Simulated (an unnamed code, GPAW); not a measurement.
**Accuracy in the optics of KTlSO (model structure)**

Settings are changed, step by step, from a base run on KTlSO (model structure). The cell was made here by substitution or stacking, whether or not such a phase is known. It was built so: 1 of the 2 O atoms of the cell replaced by S in the R-3m structure of KTlO2. The cell is first relaxed with the unnamed code.

Main program and level: GPAW 26.7.0; DFT, revPBE, plane-wave PAW (GPAW data sets), scalar-relativistic, RPA, optical limit.

### 1. Set-up

Symmetry: R3m, No. 160, trigonal system. Conventional cell: a = 3.706 Å, b = 3.706 Å, c = 19.645 Å, α = 90.00°, β = 90.00°, γ = 120.00°. Nearest to Tl lie 3 S at 2.50 Å and 3 O at 2.50 Å. K has 3 O at 2.92 Å and 3 S at 2.92 Å nearest. S has 3 Tl at 2.50 Å and 3 K at 2.92 Å nearest. O has 3 Tl at 2.50 Å and 3 K at 2.92 Å nearest. 1 of the 2 O atoms of the cell replaced by S in the R-3m structure of KTlO2. Farther neighbours and most contacts between anions are not listed.

### 2. Relaxation

Spectra hang on bond lengths, so the cell is first brought to its minimum.

This step: DFT, revPBE, plane-wave PAW, default files, scalar-relativistic, relaxation (unnamed code).

input.yaml

```yaml
crystal:
  lattice:
    - [1.8530316297, 1.0698483102, 6.5484663]
    - [-1.8530316297, 1.0698483102, 6.5484663]
    - [0.0, -2.1396966204, 6.5484663]
  atoms:
    - { symbol: Tl, position: [0.0, 0.0, 0.0] }
    - { symbol: K, position: [0.5, 0.5, 0.5] }
    - { symbol: S, position: [0.26791574, 0.26791574, 0.26791574] }
    - { symbol: O, position: [0.73208426, 0.73208426, 0.73208426] }
kpoints:
  mp_grid: { grid: [7, 7, 7] }
scf:
  occupations: { method: fermi_dirac, width: 0.05 }
hamiltonian:
  xc: revpbe
output:
  forces: true
  stress: true
relax:
  f_tol: 0.02
  max_steps: 50
  cell: {}
```

Launch:

```console
dft run input.yaml --threads 1 --pin off --max-ram 4096MiB --backend cpu --events-out ev --progress --plain --runs-dir out
```

Numbers of over 12 decimals in the logs are rounded to 6 here.

The log of the run:

```text
[...]
cell:  # Å, volume = 87.7852 Å³
    - [1.915669, 1.106012, 6.905417]
    - [-1.915669, 1.106012, 6.905417]
    - [-2.14016253416976e-17, -2.212024, 6.905417]
  atoms:
    - { symbol: Tl, position: [0.00982012, 0.00982012, 0.00982012] }
    - { symbol: K, position: [0.485554, 0.485554, 0.485554] }
    - { symbol: S, position: [0.269446, 0.269446, 0.269446] }
    - { symbol: O, position: [0.735180, 0.735180, 0.735180] }
[key lines of the parts left out:]
SCF converged after 6 iterations
Free energy (F): -14469.183407 eV
Fermi energy:    6.292473 eV
P = ⅓ Tr σ = -0.0064 GPa (-0.064 kbar)
```

Elapsed: 51 s, on 1 thread of Intel Xeon Platinum 8375C at 2.90GHz (Ice Lake), shared host; peak memory 0.49 GiB.

The steps of the relaxation:

```tsv
step	energy less that of the first step (eV)	largest force component (eV/Å)	pressure (GPa)	volume (Å³)
1	0.0000	3.0809	10.33	77.89
2	-0.6478	0.3142	2.96	82.58
3	-0.6983	0.2443	0.55	86.36
4	-0.7064	0.0693	-0.16	87.43
5	-0.7079	0.0401	-0.04	87.19
6	-0.7080	0.0073	0.01	87.23
7*	-0.7243	0.0068	0.26	87.23
8	-0.7242	0.0069	-0.01	87.79
9*	-0.7247	0.0070	-0.01	87.79
```

Relaxation steps marked * repeat the geometry before them on a plane-wave basis chosen anew for their cell, so energy and pressure can jump there.

The run keeps the 6 symmetry operations that it works with, so distortions that break them were not tested.

```tsv
conventional cell, symmetrised	before	after	change
a (Å)	3.706	3.831	+3.4 %
b (Å)	3.706	3.831	+3.4 %
c (Å)	19.645	20.716	+5.5 %
volume (Å³/atom)	19.47	21.95	+12.7 %
```

The atoms that moved most (Å, as changes of fractional coordinates times the final cell):

```tsv
atom	dx	dy	dz	length
K2	0.000	0.000	-0.299	0.299
Tl1	0.000	0.000	0.203	0.203
O4	0.000	0.000	0.064	0.064
S3	0.000	0.000	0.032	0.032
```

The relaxed structure:

```xyz
4
Lattice="1.9157 1.1060 6.9054 -1.9157 1.1060 6.9054 0.0000 -2.2120 6.9054" Properties=species:S:1:pos:R:3 pbc="T T T"
Tl    0.0000    0.0000    0.2034
K     0.0000    0.0000   10.0589
S     0.0000    0.0000    5.5819
O     0.0000    0.0000   15.2302
```

The relaxation ends with a largest force component of 0.0070 eV/Å and a pressure of -0.01 GPa.

### 3. Ground state

The self-consistent density comes first; it also tells whether there is a gap, which decides the occupations and the need for a Drude term.

This step: DFT, revPBE, plane-wave PAW (GPAW data sets), scalar-relativistic, ground state (GPAW 26.7.0).

gs.py

```python
from ase import Atoms
from ase.dft.bandgap import bandgap
from gpaw import GPAW, PW, FermiDirac

atoms = Atoms(['Tl', 'K', 'S', 'O'],
              cell=[[1.915668868710, 1.106011937011, 6.905417393803],
                    [-1.915668868710, 1.106011937011, 6.905417393803],
                    [0.000000000000, -2.212023874072, 6.905417393795]],
              scaled_positions=[[0.009820119600, 0.009820119600, 0.009820119600],
                                [0.485553760900, 0.485553760900, 0.485553760900],
                                [0.269445842400, 0.269445842400, 0.269445842400],
                                [0.735180277200, 0.735180277200, 0.735180277200]],
              pbc=[True, True, True])
atoms.calc = GPAW(mode=PW(450), xc='revPBE', kpts={'size': (7, 7, 7), 'gamma': True},
                  occupations=FermiDirac(0.05), maxiter=150, txt='gs.txt')
print('energy (eV)', atoms.get_potential_energy())
print('Fermi level (eV)', atoms.calc.get_fermi_level())
print('valence electrons', atoms.calc.get_number_of_electrons())
print('gap (eV)', bandgap(atoms.calc, output=None)[0])
print('direct gap (eV)', bandgap(atoms.calc, direct=True, output=None)[0])
atoms.calc.write('gs.gpw')
```

Launch:

```console
OMP_NUM_THREADS=1 python gs.py
```

The log of the run:

```text
__  _  _
 | _ |_)|_||  |
 |__||  | ||/\| - 26.7.0

Versions:
  Python: 3.12.14
  ASE:    3.29.0
  Numpy:  2.5.5
  Scipy:  1.18.1
  Libxc:  7.0.0

Input parameters:
  mode=PW(ecut=450.000000),
  kpts=MonkhorstPack(size=(7, 7, 7), gamma=True),
  maxiter=150,
  occupations=Occupations(name='fermi-dirac', width=0.05, fixmagmom=False),
  xc=XC(name='revPBE')

Diagonalizing LCAO Hamiltonian
Converting LCAO to pw mode

[...]
|         20 |        11.558 |     0.000 |
|         21 |        11.559 |     0.000 |

Gap: 0.270 eV
Transition (v -> c):
  (s=0, k=43, n=16, [0.43, 0.43, 0.43]) -> (s=0, k=0, n=17, [0.00, 0.00, 0.00])
Direct/indirect transitions are different
Direct gap: 0.310 eV
Transition at: (s=0, k=0, n=16, [0.00, 0.00, 0.00])

--- standard output ---
energy (eV) -13.866543
Fermi level (eV) 4.348066
valence electrons 34.0
gap (eV) 0.269665
direct gap (eV) 0.309868
[key lines of the parts left out:]
Converged in 11 steps
Free energy:     -13.866835
dipole moment: (0.000000, 0.000000, -89.235031)  # |e|*Ang
```

This step gave:

| Property | Result |
| --- | --- |
| energy | -13.87 eV |
| Fermi energy | 4.348 eV |
| gap on the k-mesh | 0.2697 eV |
| direct gap on the mesh | 0.3099 eV |
| electrons | 34 |

There is a gap, 0.27 eV on this mesh (points off the mesh can give less), so no carriers' term is needed.

### 4. Bands for the response

At the fixed density, many empty bands are solved on the mesh of the response, since the spectrum sums over them.

This step: DFT, revPBE, plane-wave PAW (GPAW data sets), scalar-relativistic, bands at fixed density (GPAW 26.7.0).

nscf.py

```python
from ase.dft.bandgap import bandgap
from gpaw import GPAW, FermiDirac

calc = GPAW('gs.gpw').fixed_density(kpts={'size': (8, 8, 8), 'gamma': True}, nbands=65, convergence={'bands': 59},
                                    occupations=FermiDirac(0.001), txt='nscf.txt')
print('gap (eV)', bandgap(calc, output=None)[0])
print('direct gap (eV)', bandgap(calc, direct=True, output=None)[0])
print('top band over the Fermi level (eV)', min(calc.get_eigenvalues(kpt=k)[58] for k in range(len(calc.get_ibz_k_points()))) - calc.get_fermi_level())
calc.write('full.gpw', mode='all')
```

Launch:

```console
OMP_NUM_THREADS=1 python nscf.py
```

The log of the run:

```text
Diagonalizing LCAO Hamiltonian
Converting LCAO to pw mode
convergence criteria:
- Maximum integral of absolute [eigenst]ate change: 4e-08 eV^2 / valence electron
maximum number of iterations: 150

SCF iterations
|iter     |      energy | eigst |  dens |
|iter:   1||             | +3.53 |       |
|iter:   2||             | +2.32 |       |
|iter:   3||             | +1.16 |       |
[...]
|iter:  13||             | -6.91 |       |
|iter:  14||             | -7.27 |       |
|iter:  15||             | -7.60c|       |
SCF steps: 15
  __  _  _
 | _ |_)|_||  |
 |__||  | ||/\| - 26.7.0

Versions:
  Python: 3.12.14
  ASE:    3.29.0
  Numpy:  2.5.5
  Scipy:  1.18.1
  Libxc:  7.0.0

Input parameters:
  mode=PW(ecut=450.000000),
  convergence={'bands': 59},
  gpts=array([36, 36, 36]),
  kpts=MonkhorstPack(size=(8, 8, 8), gamma=True),
  maxiter=150,
  nbands=65,
  occupations=Occupations(name='fermi-dirac', width=0.001, fixmagmom=False),
  parallel={},
  xc=XC(name='revPBE')

--- standard output ---
gap (eV) 0.267884
direct gap (eV) 0.309868
top band over the Fermi level (eV) 29.081321
```

This step gave:

| Item | Value |
| --- | --- |
| gap on the k-mesh | 0.2679 eV |

### 5. Dielectric function, RPA

Transitions between filled and empty bands, summed over the zone, give the optical response, so mesh, band count and broadening shape it.

The induced potential is part of this response.

This step: DFT, revPBE, plane-wave PAW (GPAW data sets), scalar-relativistic, RPA, optical limit (GPAW 26.7.0).

df.py

```python
from gpaw.response.df import DielectricFunction

df = DielectricFunction('full.gpw', frequencies={'type': 'nonlinear', 'domega0': 0.03, 'omega2': 8},
                        ecut=50,
                        eta=0.2,
                        nbands=59,
                        txt='df.txt')
for direction in ['x', 'z']:
    df.get_dielectric_function(xc='RPA', direction=direction, filename=f'df_{direction}.csv')
```

Launch:

```console
OMP_NUM_THREADS=1 python df.py
```

The log of the run:

```text
Using integrator: PointIntegrator
NonLinearFrequencyDescriptor(from 0.000 to 61.014 eV, 490 points)
Nonperiodic BCs:  [False False False]
Using integrator: PointIntegrator
NonLinearFrequencyDescriptor(from 0.000 to 61.014 eV, 490 points)
Nonperiodic BCs:  [False False False]

Calculating chi0 body with:
    Ground state adapter containing:
    Number of spins: 1
    Number of kpoints: 512
    Number of irreducible kpoints: 65
    Number of completely occupied states: 17
    Number of partially occupied states: 17

    Linear response parametrization:
    q_c: [0.0, 0.0, 0.0]
[...]
Calculating chi0 optical extensions with:
    Ground state adapter containing:
    Number of spins: 1
    Number of kpoints: 512
    Number of irreducible kpoints: 65
    Number of completely occupied states: 17
    Number of partially occupied states: 17

    Linear response parametrization:
    Number of frequency points: 490
    Planewave cutoff: 50.0
    Number of bands: 59
    Number of planewaves: 67
    Broadening (eta): 0.2
Integrating chi0 head and wings.

Symmetries of q_c:
    Direct symmetries (Uq -> q): 6
    Indirect symmetries (TUq -> q): 6
In total 12 allowed symmetries.

65 groups of equivalent kpoints. 87.3046875% reduction.

Integral kind: spectral function wings
```

Read-outs, printed or worked out from the files:

| Property | Result |
| --- | --- |
| electronic dielectric constant ε∞, mean over x, y and z (by symmetry where fewer were run) | 7.422 |

Sum at mesh points, not converged in k; values under the direct gap are tails of Lorentzian lines. Table of Im ε by photon energy; read off at these points:

```tsv
photon energy (eV)	E ∥ x	E ∥ z
0.00	0	0
0.40	2.13	0.0508
0.50	1.94	0.0692
1.00	1.54	0.380
1.50	1.82	0.792
2.00	2.83	0.938
2.50	4.69	1.07
3.00	4.18	0.665
3.38	6.52	0.728
3.50	6.19	0.730
3.85	6.11	0.723
4.00	5.24	0.779
4.50	6.03	0.848
4.79	7.13	1.17
5.00	6.32	1.93
5.50	4.33	2.51
6.00	3.70	2.76
6.50	2.93	4.00
7.00	2.92	2.91
7.50	2.76	2.20
8.00	2.83	2.62
8.50	2.40	3.84
8.89	1.77	4.45
9.00	1.69	4.34
9.50	1.74	2.69
10.00	1.74	2.27
10.50	1.59	2.33
11.00	1.30	1.83
11.50	1.13	1.36
12.00	1.31	1.32
12.50	1.10	1.38
13.00	0.990	1.31
13.50	0.796	1.33
14.00	0.774	1.25
14.50	0.754	1.05
15.00	0.710	1.04
15.50	0.655	1.11
16.00	0.637	0.991
16.50	0.590	0.860
17.00	0.596	0.911
17.50	0.697	0.983
18.00	0.809	1.16
18.50	0.773	0.959
19.00	0.649	0.784
19.50	0.602	0.741
20.00	0.597	0.649
20.50	0.534	0.546
21.00	0.516	0.559
21.50	0.489	0.550
22.00	0.493	0.567
22.50	0.511	0.543
23.00	0.520	0.548
23.50	0.481	0.479
24.00	0.491	0.480
24.50	0.491	0.433
25.00	0.540	0.428
25.50	0.597	0.411
26.00	0.673	0.430
26.50	0.807	0.558
27.00	0.617	0.534
27.50	0.627	0.477
28.00	0.559	0.423
28.50	0.534	0.411
```

The most distinct maxima of the Im ε (E ∥ x) lie at 2.5, 3.4 and 4.8 eV, the highest at 4.79 eV. 

### 6. ALDA kernel

The adiabatic LDA kernel adds short-range exchange and correlation to the response; in crystals it binds no excitons.

This step: DFT, revPBE, plane-wave PAW (GPAW data sets), scalar-relativistic, linear-response TDDFT with the ALDA kernel, optical limit (GPAW 26.7.0).

df.py, as its differences from that of step 5:

```diff
@@ -7,3 +7,3 @@
                         txt='df.txt')
-for direction in ['x', 'z']:
-    df.get_dielectric_function(xc='RPA', direction=direction, filename=f'df_{direction}.csv')
+for direction in ['x']:
+    df.get_dielectric_function(xc='ALDA', direction=direction, filename=f'df_{direction}.csv')
```

Launch:

```console
OMP_NUM_THREADS=1 python df.py
```

The log of the run:

```text
Using integrator: PointIntegrator
NonLinearFrequencyDescriptor(from 0.000 to 61.014 eV, 490 points)
Nonperiodic BCs:  [False False False]
Using integrator: PointIntegrator
NonLinearFrequencyDescriptor(from 0.000 to 61.014 eV, 490 points)
Nonperiodic BCs:  [False False False]

Calculating chi0 body with:
    Ground state adapter containing:
    Number of spins: 1
    Number of kpoints: 512
    Number of irreducible kpoints: 65
    Number of completely occupied states: 17
    Number of partially occupied states: 17

    Linear response parametrization:
    q_c: [0.0, 0.0, 0.0]
[...]
Calculating chi0 optical extensions with:
    Ground state adapter containing:
    Number of spins: 1
    Number of kpoints: 512
    Number of irreducible kpoints: 65
    Number of completely occupied states: 17
    Number of partially occupied states: 17

    Linear response parametrization:
    Number of frequency points: 490
    Planewave cutoff: 50.0
    Number of bands: 59
    Number of planewaves: 67
    Broadening (eta): 0.2
Integrating chi0 head and wings.

Symmetries of q_c:
    Direct symmetries (Uq -> q): 6
    Indirect symmetries (TUq -> q): 6
In total 12 allowed symmetries.

65 groups of equivalent kpoints. 87.3046875% reduction.

Integral kind: spectral function wings
```

Numbers from this step:

| Item | Value |
| --- | --- |
| electronic dielectric constant ε∞ along x | 9.498 |

The Im ε has structure finer than the step of the table below, so its rows give means over 1 eV, whole bins alone (the curve runs from 0 to 28.9 eV). Peaks (eV: height): base run 2.5: 4.72, 3.4: 6.53, 4.8: 7.13; ALDA kernel 2.5: 5.01, 3.3: 7.17, 4.7: 7.07.

The runs together. Im ε against photon energy; means over each step:

```tsv
photon energy (eV)	base run	ALDA kernel
1	1.54	1.62
2	3.01	3.21
3	4.98	5.46
4	5.38	5.69
5	5.88	5.89
6	3.77	3.77
7	2.95	3.00
8	2.71	2.76
9	1.84	1.87
10	1.72	1.78
11	1.31	1.39
12	1.22	1.29
13	0.958	0.988
14	0.771	0.807
15	0.720	0.747
16	0.628	0.648
17	0.613	0.657
18	0.779	0.870
19	0.665	0.741
20	0.583	0.644
21	0.510	0.580
22	0.498	0.654
23	0.506	0.693
24	0.491	0.744
25	0.541	0.969
26	0.694	0.907
27	0.657	0.568
28	0.571	0.465
```

ε∞ along x goes from 9.13 to 9.50.

### 7. Fewer bands

Transitions reach only as high as the empty bands summed, and the bands left out also lower the static response.

This step: DFT, revPBE, plane-wave PAW (GPAW data sets), scalar-relativistic, RPA, optical limit (GPAW 26.7.0).

df.py

```python
from gpaw.response.df import DielectricFunction

df = DielectricFunction('full.gpw', frequencies={'type': 'nonlinear', 'domega0': 0.03, 'omega2': 8},
                        ecut=50,
                        eta=0.2,
                        nbands=31,
                        txt='df.txt')
for direction in ['x']:
    df.get_dielectric_function(xc='RPA', direction=direction, filename=f'df_{direction}.csv')
```

Launch:

```console
OMP_NUM_THREADS=1 python df.py
```

The log of the run:

```text
Using integrator: PointIntegrator
NonLinearFrequencyDescriptor(from 0.000 to 42.921 eV, 445 points)
Nonperiodic BCs:  [False False False]
Using integrator: PointIntegrator
NonLinearFrequencyDescriptor(from 0.000 to 42.921 eV, 445 points)
Nonperiodic BCs:  [False False False]

Calculating chi0 body with:
    Ground state adapter containing:
    Number of spins: 1
    Number of kpoints: 512
    Number of irreducible kpoints: 65
    Number of completely occupied states: 17
    Number of partially occupied states: 17

    Linear response parametrization:
    q_c: [0.0, 0.0, 0.0]
[...]
Calculating chi0 optical extensions with:
    Ground state adapter containing:
    Number of spins: 1
    Number of kpoints: 512
    Number of irreducible kpoints: 65
    Number of completely occupied states: 17
    Number of partially occupied states: 17

    Linear response parametrization:
    Number of frequency points: 445
    Planewave cutoff: 50.0
    Number of bands: 31
    Number of planewaves: 67
    Broadening (eta): 0.2
Integrating chi0 head and wings.

Symmetries of q_c:
    Direct symmetries (Uq -> q): 6
    Indirect symmetries (TUq -> q): 6
In total 12 allowed symmetries.

65 groups of equivalent kpoints. 87.3046875% reduction.

Integral kind: spectral function wings
```

Read-outs, printed or worked out from the files:

| Item | Value |
| --- | --- |
| electronic dielectric constant ε∞ along x | 8.999 |

The runs together. Im ε against photon energy; read off at these points:

```tsv
photon energy (eV)	base run	fewer bands
0.0	0	0
0.4	2.13	2.12
1.0	1.54	1.53
2.0	2.83	2.80
2.5	4.69	4.63
3.0	4.18	4.11
3.4	6.51	6.40
3.8	5.97	5.88
4.0	5.24	5.20
4.8	7.12	7.12
5.0	6.32	6.35
6.0	3.70	3.69
7.0	2.92	2.86
8.0	2.83	2.82
9.0	1.69	1.71
10.0	1.74	1.81
11.0	1.30	1.39
12.0	1.31	-
13.0	0.990	-
14.0	0.774	-
15.0	0.710	-
16.0	0.637	-
17.0	0.596	-
18.0	0.809	-
19.0	0.649	-
20.0	0.597	-
21.0	0.516	-
22.0	0.493	-
23.0	0.520	-
24.0	0.491	-
25.0	0.540	-
26.0	0.673	-
27.0	0.617	-
28.0	0.559	-
```

ε∞ along x goes from 9.13 to 9.00.

[end of part 1 of 2]

[Machine, clock and banner lines and Python warnings are left out of the logs.]

[Logs are printed without paths, hosts, clocks, repeated set-up lines and the standing remarks that a program may print on its own settings, such as how far it seeks lower states.]

[Hosts, paths, dates, database ids (printed as entryN), source tags and the programs' standing remarks are cut or masked in the printed files.]
